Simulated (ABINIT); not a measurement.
P2Ru (Pnnm), treated twice.

```
P Ru
1.0
     5.11690    0.00000    0.00000
     0.00000    5.89150    0.00000
     0.00000    0.00000    2.87090
P Ru
4 2
Direct
  0.16170 0.37270 0.00000
  0.83830 0.62730 0.00000
  0.66170 0.12730 0.50000
  0.33830 0.87270 0.50000
  0.00000 0.00000 0.00000
  0.50000 0.50000 0.50000
```

The cell and positions come from the Crystallography Open Database and are kept as given unless a step says otherwise.

The first (ABINIT, G0W0 on LDA, norm-conserving files, 2×2×4 mesh, 131 bands, screening to 130.6 eV, Godby-Needs plasmon pole) moved the gap on the mesh from 0.46 eV to 0.84 eV.

What gap does the second give (ABINIT, evGW on LDA, norm-conserving files, 2×2×4 mesh, 131 bands, screening to 130.6 eV, Godby-Needs plasmon pole, carried to self-consistency)?

0.89 eV, that is +0.05 eV from the first. Updating W too weakens the screening and widens the gap further.

The 2×2×4 mesh is coarse for this cell, which bears on the long-range parts of exchange and screening.

In the updated screening the q = 0 part is built from Kohn-Sham bands under a rigid shift, the other q from the quasiparticle levels.

Measured cost of this study's runs, whether or not they are used above (ABINIT, LDA, P2Ru, 6 atoms, cutoff 40 Ha), all on 4 MPI ranks of Arm Neoverse V1, shared host:

| run | k-mesh | bands | screening cutoff | frequencies | runs | wall time |
| --- | --- | --- | --- | --- | --- | --- |
| SCF | 4×4×8 | – | – | – | 1 | 2 min |
| states at fixed density | 2×2×4 | 143 | – | – | 1 | 2 min |
| screening | 2×2×4 | 131 | 4.8 Ha | plasmon pole | 1 | 3.3 min |
| G0W0 self-energy | 2×2×4 | 131 | 4.8 Ha | plasmon pole | 1 | 30 s |
| screening, one cycle | 2×2×4 | 131 | 4.8 Ha | plasmon pole | 4 | 66 s to 2.1 min each |
| evGW self-energy, one cycle | 2×2×4 | 131 | 4.8 Ha | plasmon pole | 2 | 11 min each |

Each time is that of one step. Some steps read the files of earlier runs, which need not all be listed here.

[Paths, hosts, dates, memory and timing lines, banners, echoed tables and standing remarks are left out of the program output.]

[Logs are printed without paths, hosts, clocks, repeated set-up lines and the standing remarks that a program may print on its own settings, such as how far it seeks lower states.]

[Runs of the session that timed out or met a known fault of the program may be left out.]

[Hosts, paths, dates, database ids (printed as entryN), source tags and the programs' standing remarks are cut or masked in the printed files.]

[G0W0 gaps are taken among the corrected bands and points alone; a level outside them can change the order at an edge.]

[Where the unnamed code stands beside ABINIT at settings called matched, ABINIT's density can come from a denser mesh and the files from another edition; pairs whose starting gaps differed by over 0.03 eV were left out, so agreement reads better than it is.]
